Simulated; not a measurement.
All by the program, r2SCAN, independent particles, without spin-orbit coupling, without spin polarisation; meshes and broadenings differ.

Problem. Order these by least direct gap, lowest first.
A. MoS2 (R3m), 17.7 Å³ an atom
B. PbS (Fm-3m), 26.1 Å³ an atom
C. ZnS (F-43m), 19.7 Å³ an atom
D. MgS (Fm-3m), 17.6 Å³ an atom

Solution. B (0.61 eV), A (2.07 eV), C (2.66 eV), D (4.64 eV).

For reference: MgS, least direct gap 4.64 eV, ε∞ = 5.15 along the first axis, strongest peak along the first axis at 6.80 eV; PbS, least direct gap 0.61 eV, ε∞ = 14.49 along the first axis, strongest peak along the first axis at 3.41 eV; ZnS, least direct gap 2.66 eV, ε∞ = 5.63 along the first axis, strongest peak along the first axis at 6.39 eV; MoS2, least direct gap 2.07 eV, ε∞ = 14.93 along the first axis, strongest peak along the first axis at 3.04 eV.

Measured cost of this study's runs, whether or not they are used above, on shared hosts:

| run | level | formula | atoms | k-mesh | cutoff | dense mesh | hardware | wall time |
| --- | --- | --- | --- | --- | --- | --- | --- | --- |
| SCF and bands | PBE | MgS | 2 | 7×7×7 | 420 eV | – | 4 threads of Intel Xeon 6975P-C (Granite Rapids) | 1.4 s |
| SCF and optical response | r2SCAN | MgS | 2 | 7×7×7 | 500 eV | 10×10×10 | 4 threads of Intel Xeon 6975P-C (Granite Rapids) | 5 s |
| SCF and bands | PBE | PbS | 2 | 7×7×7 | 420 eV | – | 4 threads of Intel Xeon Platinum 8488C (Sapphire Rapids) | 4.9 s |
| SCF and optical response | r2SCAN | PbS | 2 | 7×7×7 | 500 eV | 8×8×8 | 4 threads of Intel Xeon Platinum 8488C (Sapphire Rapids) | 8.8 s |
| SCF and bands | PBE | ZnS | 2 | 7×7×7 | 420 eV | – | 4 threads of Arm Neoverse V2 | 0.87 s |
| SCF and optical response | r2SCAN | ZnS | 2 | 7×7×7 | 500 eV | 10×10×10 | 4 threads of Arm Neoverse V2 | 10 s |
| SCF and bands | PBE | MoS2 | 3 | 8×8×8 | 420 eV | – | 4 threads of Intel Xeon Platinum 8488C (Sapphire Rapids) | 8.1 s |
| SCF and optical response | r2SCAN | MoS2 | 3 | 8×8×8 | 500 eV | 10×10×10 | 4 threads of Intel Xeon Platinum 8488C (Sapphire Rapids) | 49 s |
